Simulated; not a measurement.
# Optical spectrum of SnI2 (model structure), level by level, part 2 of 2

How far do the settings move the optical read-outs of SnI2 (model structure)? The cell was made here by substitution or stacking, whether or not such a phase is known.

DFT, PBE, plane-wave PAW, default files, scalar-relativistic, independent-particle optical response without local fields.

So far. Step 4 (Coarser mesh, 6×6×1): The static polarisability stays at 3.75 Å, the least direct gap stays at 2.44 eV, the onset stays at 2.44 eV and the strongest peak stays at 3.90 eV, in 52 % of the base run's time. Step 5 (Line width, 0.2 eV): The static polarisability stays at 3.75 Å, the least direct gap stays at 2.44 eV, the onset stays at 2.44 eV and the strongest peak goes from 3.90 to 3.87 eV, at about the same cost.

### 7. Spin-orbit coupling

Spin-orbit coupling splits p, d and f bands, most on heavy atoms, and doubles the states to solve for.

This step: DFT, PBE, plane-wave PAW, default files, with spin-orbit coupling, independent-particle optical response without local fields.

File input.yaml:

```yaml
crystal:
  lattice:
    - [4.5769642946, 0.0, 0.0]
    - [-2.2884821473, 3.9637673513, 0.0]
    - [0.0, 0.0, 18.69]
  atoms:
    - { symbol: I, position: [0.0, 0.0, 0.5987125386] }
    - { symbol: I, position: [0.6666666667, 0.3333333333, 0.4012874614] }
    - { symbol: Sn, position: [0.3333333333, 0.6666666667, 0.5] }
kpoints:
  mp_grid: { grid: [7, 7, 1] }
scf:
  occupations: { method: fixed }
hamiltonian:
  xc: pbe
  pseudopotentials: { kind: paw_fr }
magnetization:
  noncollinear: true
  spin_orbit: true
output:
  optics:
    e_range: [0, 10]
    de: 0.05
    sigma: 0.15
    nscf_kmesh: { grid: [12, 12, 1] }
    bands: { spectra_wanted_up_to: 10 }
```

Launch:

```bash
dft run input.yaml --threads 4 --pin off --max-ram 8192MiB --backend cpu --events-out ev --progress --plain --runs-dir out
```

Numbers of over 12 decimals in the logs are rounded to 6 here.

The program printed:

```text
[...]
Crystal: 3 atoms, lattice volume = 339.074 Å³
Basis set: ecut = 420 eV, 6657 PW (Γ)
Bands: 58, of which v1, the nominal top of the filled ones, is band 48 counted from 1 (47 counted from 0)
[...]
k-points: 8 of 49
[...]
SCF 1 converged in 11 iterations: F = -21059.840998 eV  dr2 = 1.34e-12
[...]
SCF converged after 11 iterations
Magnetization: |M| = 0.0000 μB,  M = (+0.0000, +0.0000, +0.0000) μB
[...]
Free energy (F): -21059.840998 eV
[...]
Fermi energy:    -1.925614 eV
[...]
(head of the table of spectra)
# eps_inf(xx yy zz) = 3.638529 3.638529 3.155772
# eps_inf_bands = all
# eps_inf_summed_bands(xx yy zz) = 3.586382 3.586382 3.103977
# eps_inf_completed(xx yy zz) = 3.638529 3.638529 3.155772
# k_sum = mesh_cells
# eps2_relative_error = 0.0006
# eps_inf_relative_error = 0.0040
# f_sum_n_eff(xx yy zz) = 19.305102 19.305102 19.308918 of n_electrons = 48.000000
# f_sum_n_eff_momentum_only(xx yy zz) = 15.464808 15.464808 15.502704
# n_bands = 116
# n_bands_set_by = photon_energy
# valid_up_to_ev = 14.109207
# evaluated_top_ev = 61.600000
# all_electron_strengths = true
# band_completion = completed
# lanczos_steps = 9
# wanted_up_to_ev = 10.000000
# change_inside_cells = 0.0005 (estimated)
```

Elapsed: 2.5 min, on 4 threads of Intel Xeon Platinum 8488C (Sapphire Rapids), shared host; peak memory 2.6 GiB.

Read-outs, printed or worked out from the files:

```
static polarisability along x                         : 3.924 Å
onset (0.5 % absorbance, or the direct gap if higher) : 2.202 eV
strongest absorbance peak                             : 3.633 eV
peak absorbance                                       : 19.34 %
least direct gap on the mesh                          : 2.202 eV
bands summed                                          : 116
spectra valid up to                                   : 14.11 eV
program's estimate of the k-sum error in Im epsilon   : 0.06 %
electrons in the f-sum                                : 19.31
```

The absorbance of the free sheet has structure finer than the step of the table below, so its rows give means over 0.5 eV, whole bins alone (the curve runs from 0 to 10 eV). Peaks (eV: height): base run 3.90: 21.2, 4.65: 14.6, 7.40: 14.0, 9.60: 9.65; spin-orbit coupling 3.65: 19.3, 7.75: 11.7.

The runs together. Absorbance of the free sheet against photon energy; means over each step:

```tsv
photon energy (eV)	base run (%)	spin-orbit coupling (%)
1.5	0	0
2.0	0.00106	0.466
2.5	1.18	3.92
3.0	9.60	11.0
3.5	17.5	18.1
4.0	18.3	12.9
4.5	12.8	11.8
5.0	10.9	9.24
5.5	2.32	5.76
6.0	4.16	4.97
6.5	3.02	3.64
7.0	5.36	7.91
7.5	12.3	9.70
8.0	9.82	9.21
8.5	7.84	7.85
9.0	7.67	7.98
9.5	9.15	8.61
```

The static polarisability goes from 3.75 to 3.92 Å, the least direct gap goes from 2.44 to 2.20 eV, the onset goes from 2.44 to 2.20 eV and the strongest peak goes from 3.90 to 3.63 eV, at 8.2 times the base run's time.

### 8. Scissors of 0.8 eV

A scissors shift moves all empty bands up rigidly, as a cheap stand-in for the quasiparticle correction.

This step: DFT, PBE, plane-wave PAW, default files, scalar-relativistic, independent-particle optical response without local fields.

input.yaml, as its differences from that of step 7:

```diff
@@ -15,6 +15,3 @@
   xc: pbe
-  pseudopotentials: { kind: paw_fr }
-magnetization:
-  noncollinear: true
-  spin_orbit: true
+  pseudopotentials: { kind: paw }
 output:
@@ -24,2 +21,3 @@
     sigma: 0.15
+    scissors: 0.8
     nscf_kmesh: { grid: [12, 12, 1] }
```

The program printed:

```text
[...]
Crystal: 3 atoms, lattice volume = 339.074 Å³
Basis set: ecut = 420 eV, 6657 PW (Γ)
Bands: 29, of which v1, the nominal top of the filled ones, is band 24 counted from 1 (23 counted from 0)
[...]
k-points: 8 of 49
[...]
SCF 1 converged in 9 iterations: F = -21051.620890 eV  dr2 = 6.77e-12
[...]
SCF converged after 9 iterations
Free energy (F): -21051.620890 eV
[...]
Fermi energy:    -1.998121 eV
[...]
(head of the table of spectra)
# eps_inf(xx yy zz) = 3.124068 3.124068 2.821645
# eps_inf_bands = all
# eps_inf_summed_bands(xx yy zz) = 3.066864 3.066864 2.766627
# eps_inf_completed(xx yy zz) = 3.124068 3.124068 2.821645
# k_sum = mesh_cells
# eps2_relative_error = 0.0009
# eps_inf_relative_error = 0.0039
# f_sum_n_eff(xx yy zz) = 18.716408 18.716408 18.827350 of n_electrons = 48.000000
# f_sum_n_eff_momentum_only(xx yy zz) = 15.163007 15.163007 15.279637
# n_bands = 54
# n_bands_set_by = photon_energy
# valid_up_to_ev = 14.232182
# evaluated_top_ev = 60.750000
# all_electron_strengths = true
# band_completion = completed
# lanczos_steps = 12
# wanted_up_to_ev = 10.000000
# change_inside_cells = 0.0032 (estimated)
```

It took 18 s on 4 threads; peak memory 1.3 GiB; 68 s of CPU time.

This step gave:

| Property | Result |
| --- | --- |
| static polarisability along x | 3.159 Å |
| onset (0.5 % absorbance, or the direct gap if higher) | 3.238 eV |
| strongest absorbance peak | 4.700 eV |
| peak absorbance | 24.29 % |
| least direct gap on the mesh | 3.238 eV |
| bands summed | 54 |
| spectra valid up to | 14.23 eV |
| program's estimate of the k-sum error in Im epsilon | 0.09 % |
| electrons in the f-sum | 18.72 |

The absorbance of the free sheet has structure finer than the step of the table below, so its rows give means over 0.25 eV, whole bins alone (the curve runs from 0 to 10 eV). Peaks (eV: height): base run 3.900: 21.2, 4.650: 14.6, 7.400: 14.0, 9.600: 9.65; scissors of 0.8 eV 4.700: 24.3, 5.450: 16.7, 8.200: 15.2.

The runs together. The absorbance of the free sheet by photon energy; means over each step:

```tsv
photon energy (eV)	base run (%)	scissors of 0.8 eV (%)
2.00	5.6e-5	0
2.25	0.0443	0
2.50	1.04	0
2.75	3.32	0
3.00	9.78	0.0215
3.25	15.2	0.909
3.50	17.5	3.51
3.75	19.8	10.00
4.00	19.3	17.6
4.25	12.8	19.9
4.50	12.7	22.6
4.75	13.7	23.1
5.00	11.6	16.0
5.25	5.77	13.9
5.50	1.59	16.0
5.75	3.33	13.6
6.00	4.50	8.23
6.25	3.18	2.20
6.50	2.89	2.98
6.75	3.51	5.35
7.00	4.98	3.71
7.25	9.78	3.28
7.50	13.0	3.67
7.75	11.1	5.10
8.00	9.90	9.19
8.25	8.38	14.4
8.50	7.93	12.3
8.75	7.06	11.2
9.00	7.73	9.24
9.25	8.41	8.81
9.50	9.34	7.75
9.75	8.74	8.12
```

The static polarisability goes from 3.75 to 3.16 Å, the least direct gap goes from 2.44 to 3.24 eV, the onset goes from 2.44 to 3.24 eV and the strongest peak goes from 3.90 to 4.70 eV, at about the same cost.

### 9. Runs side by side

Missteps, static runs and runs along another axis are left out of this table.

Times are for 4 threads of Intel Xeon Platinum 8488C (Sapphire Rapids), shared host. The series side by side:

```tsv
no.	run	static polarisability along x (Å)	least direct gap on the mesh (eV)	strongest absorbance peak (eV)	time	memory (GiB)
1	spectrum	3.747	2.438	3.903	19 s	1.1
2	coarser mesh, 6×6×1	3.746	2.438	3.903	9.7 s	1.0
3	line width, 0.2 eV	3.749	2.438	3.873	20 s	1.1
4	spin-orbit coupling	3.924	2.202	3.633	2.5 min	2.6
5	scissors of 0.8 eV	3.159	3.238	4.700	18 s	1.3
```

### 10. What came out

* static polarisability along x: 3.75 Å
* onset (0.5 % absorbance, or the direct gap if higher): 2.44 eV
* strongest absorbance peak: 3.90 eV
* peak absorbance: 21.2 %

The static polarisability, missteps apart, moves most in “scissors of 0.8 eV” (-16 %) and “spin-orbit coupling” (+5 %). It changes by under 1 % in “line width, 0.2 eV” and “coarser mesh, 6×6×1”. In the base run the highest peak of the absorbance is 21.2 % of normally incident light, at 3.90 eV (E ∥ x, up to 10 eV). Across the runs of step 9 the static polarisability along x runs from 3.16 Å (scissors of 0.8 eV) to 3.92 Å (spin-orbit coupling), while the wall time spans a factor of 16. Excitons and phonon-assisted transitions are missing, and so are local fields; PBE gaps are as a rule too small, which pulls the onset down and the polarisability up. In the base run ε includes the program's bounded estimate of what the bands above those summed add. Spin-orbit coupling is left out of the base run although heavy atoms are present. In the base run the cell is 18.7 Å high, and the in-plane polarisability is (ε − 1) times that height over 4π; a run in another cell uses its own height.

[Logs are printed without paths, hosts, clocks, repeated set-up lines and the standing remarks that a program may print on its own settings, such as how far it seeks lower states.]

[Hosts, paths, dates, database ids (printed as entryN), source tags and the programs' standing remarks are cut or masked in the printed files.]
